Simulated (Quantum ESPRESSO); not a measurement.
## Bands by layer and vacuum level of monolayer HfNCl

Aim: the bands that angle-resolved photoemission would see on monolayer HfNCl, and the vacuum level.

Main program and level: Quantum ESPRESSO 7.5; DFT, PBEsol, plane waves, ultrasoft GBRV pseudopotentials, scalar-relativistic, in the first sound run; inputs show where later runs differ.

Most raw output is cut from this account.

**1. The starting structure**

It takes space group R-3m (No. 166, trigonal). Conventional cell: a = 3.565 Å, b = 3.565 Å, c = 28.569 Å, α = 90.00°, β = 90.00°, γ = 120.00°. Hf has 4 N at 2.11 to 2.15 Å and 3 Cl at 2.74 Å nearest. Nearest to Cl lie 3 Hf at 2.74 Å. Nearest to N lie 4 Hf at 2.11 to 2.15 Å. Farther neighbours and most contacts between anions are not listed.

**2. The crystal that the slab is cut from**

The crystal itself, as given and without relaxation, is the reference for what the surface changes.

Contents of scf.in:

```
&control
  calculation = 'scf'
  prefix = 'pes'
  outdir = './tmp'
  pseudo_dir = './pp'
  tprnfor = .true.
  tstress = .true.
/
&system
  ibrav = 0
  nat = 6
  ntyp = 3
  ecutwfc = 40.0
  ecutrho = 200.0
  occupations = 'smearing'
  nbnd = 28
  smearing = 'fd'
  degauss = 0.00147
/
&electrons
  conv_thr = 3.6e-08
  mixing_beta = 0.5
  electron_maxstep = 120
/
ATOMIC_SPECIES
Hf 178.4900 hf_pbesol_v1.uspp.F.UPF
Cl 35.4500 cl_pbesol_v1.4.uspp.F.UPF
N 14.0070 n_pbesol_v1.2.uspp.F.UPF
CELL_PARAMETERS angstrom
 1.782293448 1.029007602 9.523157806
 -1.782293448 1.029007602 9.523157806
 0.000000000 -2.058015204 9.523157806
ATOMIC_POSITIONS crystal
Hf 0.121236530 0.121236530 0.121236530
Hf 0.878763470 0.878763470 0.878763470
Cl 0.391401450 0.391401450 0.391401450
Cl 0.608598550 0.608598550 0.608598550
N 0.196558460 0.196558460 0.196558460
N 0.803441540 0.803441540 0.803441540
K_POINTS automatic
8 8 8 0 0 0
```

Run with:

```
> OMP_NUM_THREADS=1 mpirun -n 4 pw.x -nk 4 -in scf.in > scf.out
```

Elapsed: 2.2 min, on 4 MPI ranks of Intel Xeon 6975P-C (Granite Rapids), shared host.

This step gave:

```
free energy       : -5775.8893 eV
Fermi energy      : 9.273 eV
pressure          : -1.724 GPa
gap on the k-mesh : 2.306 eV
```

At this level the gap is 2.31 eV on the k-mesh of the self-consistent run, which can miss the band edges.

**3. Relaxing the atoms**

System of this step: HfNCl. The cell holds 6 atoms: 2 Cl, 2 Hf and 2 N. Cell: a = 3.565 Å, b = 3.565 Å, c = 21.205 Å, α = 90.0°, β = 90.0°, γ = 120.0°. It derives from HfNCl. How the cell was made: sheets cut from a layered crystal; 1 sheet. Regions: L1, 1 atom (1 Cl); L2, 2 atoms (1 N and 1 Hf); L3, 2 atoms (1 Hf and 1 N); rest, 1 atom (1 Cl). Vacuum lies along c.

The cut or typed positions aren't at rest, and spectra shift with geometry, so the relaxation comes first. A dispersion term is on.

Contents of relax.in:

```
&control
  calculation = 'relax'
  prefix = 'pes'
  outdir = './tmp'
  pseudo_dir = './pp'
  tprnfor = .true.
  nstep = 45
  forc_conv_thr = 0.00117
/
&system
  ibrav = 0
  nat = 6
  ntyp = 3
  ecutwfc = 40.0
  ecutrho = 200.0
  occupations = 'smearing'
  nbnd = 32
  smearing = 'fd'
  degauss = 0.00147
  vdw_corr = 'dft-d3'
  dftd3_version = 4
/
&electrons
  conv_thr = 3.6e-08
  mixing_beta = 0.3
  electron_maxstep = 120
  mixing_mode = 'local-TF'
/
&ions
/
ATOMIC_SPECIES
Cl 35.4500 cl_pbesol_v1.4.uspp.F.UPF
Hf 178.4900 hf_pbesol_v1.uspp.F.UPF
N 14.0070 n_pbesol_v1.2.uspp.F.UPF
CELL_PARAMETERS angstrom
 3.564586897 0.000000000 0.000000000
 -1.782293448 3.087022806 0.000000000
 0.000000000 0.000000000 21.205206775
ATOMIC_POSITIONS crystal
Cl 0.333333333 0.666666667 0.646313281
Hf 0.666666667 0.333333333 0.561207377
N 0.000000000 0.000000000 0.540272788
N 0.666666667 0.333333333 0.459727212
Hf 0.000000000 0.000000000 0.438792623
Cl 0.333333333 0.666666667 0.353686719
K_POINTS automatic
6 6 1 0 0 0
```

Run with:

```
> OMP_NUM_THREADS=1 mpirun -n 4 pw.x -nk 4 -in relax.in > relax.out
```

It took 1.9 min on 4 MPI ranks.

Step by step:

```
step  energy less that of the first step (eV)  largest force (eV/Å)
   1                                   0.0000                0.2227
   2                                  -0.0020                0.1952
   3                                  -0.0040                0.1666
   4                                  -0.0064                0.1247
   5                                  -0.0088                0.0635
   6                                  -0.0098                0.0179
```

The atoms that moved most (Å):

```
atom     dx     dy      dz  length
 Cl6  0.000  0.000   0.041   0.041
 Cl1  0.000  0.000  -0.041   0.041
 Hf2  0.000  0.000  -0.012   0.012
 Hf5  0.000  0.000   0.012   0.012
```

The relaxed structure:

```xyz
6
Lattice="3.5646 0.0000 0.0000 -1.7823 3.0870 0.0000 0.0000 0.0000 21.2052" Properties=species:S:1:pos:R:3
Cl    0.0000    2.0580   13.6639
Hf    1.7823    1.0290   11.8883
N     0.0000    0.0000   11.4539
N     1.7823    1.0290    9.7513
Hf    0.0000    0.0000    9.3169
Cl    0.0000    2.0580    7.5413
```

A gap read on the k-mesh alone can miss the band edges.

This step gave:

- free energy: -5777.0272 eV
- Fermi energy: 0.6545 eV
- gap on the k-mesh: 2.361 eV

The relaxation ends 1.6 meV an atom lower, with a largest force of 0.018 eV/Å.

**4. Self-consistent run**

The self-consistent run comes first.

Contents of scf.in:

```
&control
  calculation = 'scf'
  prefix = 'pes'
  outdir = './tmp'
  pseudo_dir = './pp'
  tprnfor = .true.
/
&system
  ibrav = 0
  nat = 6
  ntyp = 3
  ecutwfc = 40.0
  ecutrho = 200.0
  occupations = 'smearing'
  nbnd = 32
  smearing = 'fd'
  degauss = 0.00147
/
&electrons
  conv_thr = 3.6e-08
  mixing_beta = 0.3
  electron_maxstep = 120
  mixing_mode = 'local-TF'
/
ATOMIC_SPECIES
Cl 35.4500 cl_pbesol_v1.4.uspp.F.UPF
Hf 178.4900 hf_pbesol_v1.uspp.F.UPF
N 14.0070 n_pbesol_v1.2.uspp.F.UPF
CELL_PARAMETERS angstrom
 3.564586890 0.000000000 0.000000000
 -1.782293440 3.087021360 0.000000000
 0.000000000 0.000000000 21.205206970
ATOMIC_POSITIONS crystal
Cl 0.333333330 0.666666670 0.644364990
Hf 0.666666670 0.333333330 0.560629400
N 0.000000000 0.000000000 0.540145730
N 0.666666670 0.333333330 0.459854270
Hf 0.000000000 0.000000000 0.439370600
Cl 0.333333330 0.666666670 0.355635010
K_POINTS automatic
12 12 1 0 0 0
```

Run with:

```
> OMP_NUM_THREADS=1 mpirun -n 4 pw.x -nk 4 -in scf.in > scf.out
```

Run time: 40 s. Hardware: 4 MPI ranks.

Numbers from this step:

```
free energy  : -5775.8877 eV
Fermi energy : 0.8513 eV
```

**5. Planar potential and vacuum level**

pp.x writes the bare plus Hartree potential and average.x takes its planar mean, whose flat part in the vacuum is the vacuum level.

Contents of pp.in:

```
&inputpp
  prefix = 'pes'
  outdir = './tmp'
  filplot = 'v.dat'
  plot_num = 11
/
```

Contents of average.in:

```
1
v.dat
1.0
400
3
3.779
```

Run with:

```
> OMP_NUM_THREADS=1 pp.x -in pp.in > pp.out
> OMP_NUM_THREADS=1 average.x < average.in > average.out
```

Run time: 3.8 s. Hardware: 1 MPI rank.

Numbers from this step:

```yaml
ionisation_potential_upper_face: 6.678 eV
upper_vacuum_level_less_the_lowest_empty_level_kohn_sham_affinity: 4.317 eV
ionisation_potential_lower_face: 6.678 eV
```

The planar mean, electrostatic potential oscillates, so the rows of the table below give means over windows of 1 Å about each position, cut where the curve ends. Its maxima inside the range that stand out by 2 % of the span (Å: eV): 8.3: -1.36, 10.6: 1.24, 12.9: -1.36. Its minima: 7.6: -10.7, 9.7: -11.7, 11.5: -11.7, 13.6: -10.7.

From the valence-band maximum. Table of planar mean, electrostatic potential by z; means over each step:

```
z (Å)  planar mean, electrostatic potential (eV)
    0                                       6.68
    1                                       6.68
    2                                       6.68
    3                                       6.68
    4                                       6.68
    5                                       6.67
    6                                       6.34
    7                                      -1.12
    8                                      -5.18
    9                                      -4.93
   10                                      -6.58
   11                                      -4.14
   12                                      -6.57
   13                                      -3.62
   14                                      -4.26
   15                                       6.00
   16                                       6.65
   17                                       6.68
   18                                       6.68
   19                                       6.68
   20                                       6.68
   21                                       6.68
```

**6. Bands by layer**

The bands are solved at chosen points on the fixed potential, and their plane-wave coefficients give each state's share by layer.

bands.in, as its differences from scf.in of step 4:

```diff
@@ -1,3 +1,3 @@
 &control
-  calculation = 'scf'
+  calculation = 'bands'
   prefix = 'pes'
@@ -5,3 +5,3 @@
   pseudo_dir = './pp'
-  tprnfor = .true.
+  verbosity = 'high'
 /
@@ -23,2 +23,3 @@
   mixing_mode = 'local-TF'
+  diago_full_acc = .true.
 /
@@ -39,3 +40,12 @@
 Cl 0.333333330 0.666666670 0.355635010
-K_POINTS automatic
-12 12 1 0 0 0
+K_POINTS crystal
+48
+ 0.33333333 0.33333333 0.00000000 1
+ 0.31666667 0.31666667 0.00000000 1
+ 0.30000000 0.30000000 0.00000000 1
+ 0.28333333 0.28333333 0.00000000 1
+ 0.26666667 0.26666667 0.00000000 1
+ 0.25000000 0.25000000 0.00000000 1
+ ! [... 40 more points ...]
+ 0.36666667 0.26666667 0.00000000 1
+ 0.35000000 0.30000000 0.00000000 1
```

Run with:

```
> OMP_NUM_THREADS=1 mpirun -n 4 pw.x -nk 4 -in bands.in > bands.out
```

Elapsed: 32 s, on 4 MPI ranks.

A(k,E), total over k along the path and E. Zero: valence-band maximum.

Ten even steps from '_' (0.0 eV⁻¹) to '@' (6.1 eV⁻¹), each cell a mean:
```
++**++==--..____::**====--====**==..::==++++======++******++
______::--++++==--::**%%%%%%**==::::::--::::::::::::::______
______::----::--::::__......__::----..::----------::::______
::::::____::::--==++++******++**++++==--::::::..______::::::
______..::__________..::--::..__________________..::________
..::::..____________________________________________..--::..
..________________________________________________________..
____________________________________________________________
____________________________________________________________
____________________________________________________________
::::::::....::::::::::........::::::::..______....::::::::::
__....::::..__________________________..--========--::::..__
++==----==++++++++++##@@@@@@%%**====++==--::----::::....==**
::--++++++====++==**++::..::==##****++++++--......::--==--::
----..__..::------..__......__..--==------++##@@%%**==::::--
++++++++==----==++++++::::::++++++----++++++======++####**++
####****##%%%%**++++++**%%**++++++++**++========++==++++##%%
::--------::------==********++====------====------::----::::
----::--::::--::....____________::::::..______________..::--
________________________________________..::::::::::::..____
____________________________________________________________
____________________________________________________________
```
Columns: k along the path (Å⁻¹) from 0 to 2.78; rows upwards: E (eV) from -6.70 to 5.72.

A(k,E), top over k along the path and E. Zero: valence-band maximum.

Ten even steps from '0' (0.00 eV⁻¹) to '9' (2.52 eV⁻¹), each cell a mean:
```
343320001433233421123333334443
000123322135654211111111111000
000011111100000111011111110000
000000112233333322210000000000
000000000001110000000000000000
000000000000000000000000000000
000000000000000000000000000000
000000000000000000000000000000
000000000000000000000000000000
000000000000000000000000000000
000000111110000111100000000000
000000000000000000001110111100
211122234569998543321111110012
113333344641014654444211112211
111012233100110033333577753111
555543334321112333233222246765
655566532123432122444334434356
122211112233233221223333323321
222211111000000011100000000112
000000000000000000000111111000
000000000000000000000000000000
000000000000000000000000000000
```
Columns: k along the path (Å⁻¹) from 0 to 2.78; rows upwards: E (eV) from -6.70 to 5.72.

A(k,E), middle over k along the path and E. Zero: valence-band maximum.

Ten even steps from '_' (0.01 eV⁻¹) to '@' (2.65 eV⁻¹), each cell a mean:
```
++**++++--..____::++::..____..==--..::==++++========**##**++
______::==****==--::**%%%%%%**==::----==--::----::--::______
______======--==--::..........::==--::--++++==++++==--______
====--....----==****##%%%%%%##%%******==--==----..__..----==
______::==________....------..________________..--==..______
----==::____________________________________________--++----
....____________________________________________________....
____________________________________________________________
____________________________________________________________
____________________________________________________________
++==++==--::--------::::::::::--------::..........==++++==++
__..::--==..__________________________::++%%%%##%%++==--::__
%%++====++##**++==----==----------==****++--====--==::..++%%
--==++++++======--==--..__..::========--==::......::==++==--
----..______..::..____......____..--::....::==++++==--------
..::::----::..::==++++------++++==::::++##****++++====--::..
**++==--==++##%%%%%%%%%%@@%%%%%%%%##**--::--------==++++****
..----====--======++##@@@@@@##++==------::............::::..
::::::--::------::..__________..::----::______________..::::
________________________________________::--------::::..____
____________________________________________________________
____________________________________________________________
```
Columns: k along the path (Å⁻¹) from 0 to 2.78; rows upwards: E (eV) from -6.70 to 5.72.

Peaks of A(k,E) at the labelled points: for each region the eleven nearest the zero at most, each over 6 % of that point's highest, and the highest may be left out; weight and spread sum the levels within three half widths or 0.3 eV, so near peaks share levels. Peaks of the spectral function, the first 40 of 92 rows:

```
point  weight on  E (eV)  A (1/eV)  weight near the peak  rms spread of levels (eV)
    K      total   -4.54     12.81                     2                          0
    K      total   -3.76     8.616                     3                      0.053
    K      total   -3.64     13.54                     3                      0.053
    K      total   -3.06     10.36                     2                      0.025
    K      total   -2.22     12.74                     2                          0
    K      total    -1.3     12.42                     2                          0
    K      total   -0.08     6.391                     1                          0
    K      total    2.36     6.392                     1                          0
    K      total    3.64     6.386                     1                          0
    K      total     5.5     12.48                     2                          0
    K        top   -4.54     4.078                 0.637                          0
    K        top   -3.64     5.711                 0.967                      0.028
    K        top   -3.08     4.509                 0.875                      0.025
    K        top   -2.22     2.617                 0.409                          0
    K        top    -1.3     2.304                  0.37                          0
    K        top    2.36     0.695                 0.108                          0
    K        top    3.64     0.975                 0.152                          0
    K        top     5.5     3.543                 0.568                          0
    K     middle   -4.54     4.658                 0.727                          0
    K     middle   -3.76     5.761                 1.067                      0.044
    K     middle   -3.06     1.364                 0.249                      0.025
    K     middle   -2.22     7.503                 1.182                          0
    K     middle    -1.3     7.811                 1.259                          0
    K     middle   -0.08     5.741                 0.901                          0
    K     middle    2.36     5.001                 0.783                          0
    K     middle    3.64     4.435                 0.695                          0
    K     middle     5.5     5.392                 0.863                          0
    Γ      total   -3.96     14.85                     3                      0.035
    Γ      total   -3.52     7.759                     3                      0.076
    Γ      total   -3.36     13.39                     3                      0.076
    Γ      total   -2.24     6.475                     1                          0
    Γ      total   -1.28     18.69                     4                       0.03
    Γ      total       0     6.421                     1                          0
    Γ      total     3.5     12.45                     2                          0
    Γ      total    3.88      6.48                     1                          0
    Γ      total     4.7     13.06                     3                      0.122
    Γ      total    4.96     7.208                     4                      0.199
    Γ      total    5.18     6.897                     2                      0.109
    Γ        top   -4.02     2.305                 0.526                      0.037
    Γ        top   -3.98     2.257                 0.526                      0.037
```

States with weight above 0.08 nearest the zero at K of the zone, within the window kept, -5.5 to 5.8 eV (levels that the program groups as degenerate share a row):

```
E (eV)  weight, total  weight, top  weight, middle
 -4.54           2.00         0.64            0.73
 -3.76           1.00         0.07            0.86
 -3.65           2.00         0.90            0.20
 -3.09           1.00         0.45            0.11
 -3.04           1.00         0.43            0.14
 -2.21           2.00         0.41            1.18
 -1.29           2.00         0.37            1.26
 -0.08           1.00         0.05            0.90
  2.36           1.00         0.11            0.78
  3.64           1.00         0.15            0.69
```

States with weight above 0.08 nearest the zero at Γ of the zone, within the window kept, -5.5 to 5.8 eV (levels that the program groups as degenerate share a row):

```
E (eV)  weight, total  weight, top  weight, middle
 -4.04           1.00         0.27            0.46
 -3.96           2.00         0.26            1.49
 -3.52           1.00         0.41            0.18
 -3.36           2.00         0.30            1.39
 -2.24           1.00         0.32            0.36
 -1.32           2.00         0.81            0.38
 -1.26           2.00         0.86            0.29
  0.00           1.00         0.20            0.61
  3.49           2.00         0.45            1.09
  3.87           1.00         0.18            0.63
```

States with weight above 0.08 nearest the zero at M of the zone, within the window kept, -5.5 to 5.8 eV (levels that the program groups as degenerate share a row):

```
E (eV)  weight, total  weight, top  weight, middle
 -3.64           1.00         0.33            0.34
 -3.01           1.00         0.16            0.69
 -2.67           1.00         0.40            0.20
 -2.63           1.00         0.18            0.64
 -2.39           1.00         0.48            0.03
 -2.20           1.00         0.38            0.23
 -1.29           1.00         0.19            0.62
 -0.62           1.00         0.04            0.92
 -0.52           1.00         0.16            0.69
  3.55           1.00         0.12            0.77
```

(Continued in part 2 of 2.)

[Logs are printed without paths, hosts, clocks, repeated set-up lines and the standing remarks that a program may print on its own settings, such as how far it seeks lower states.]

[Hosts, paths, dates, database ids (printed as entryN), source tags and the programs' standing remarks are cut or masked in the printed files.]

[Maps of the electrostatic potential energy from the unnamed code leave out the sawtooth potential of an applied field or a dipole correction, so their vacuum need not be flat; work functions include it.]
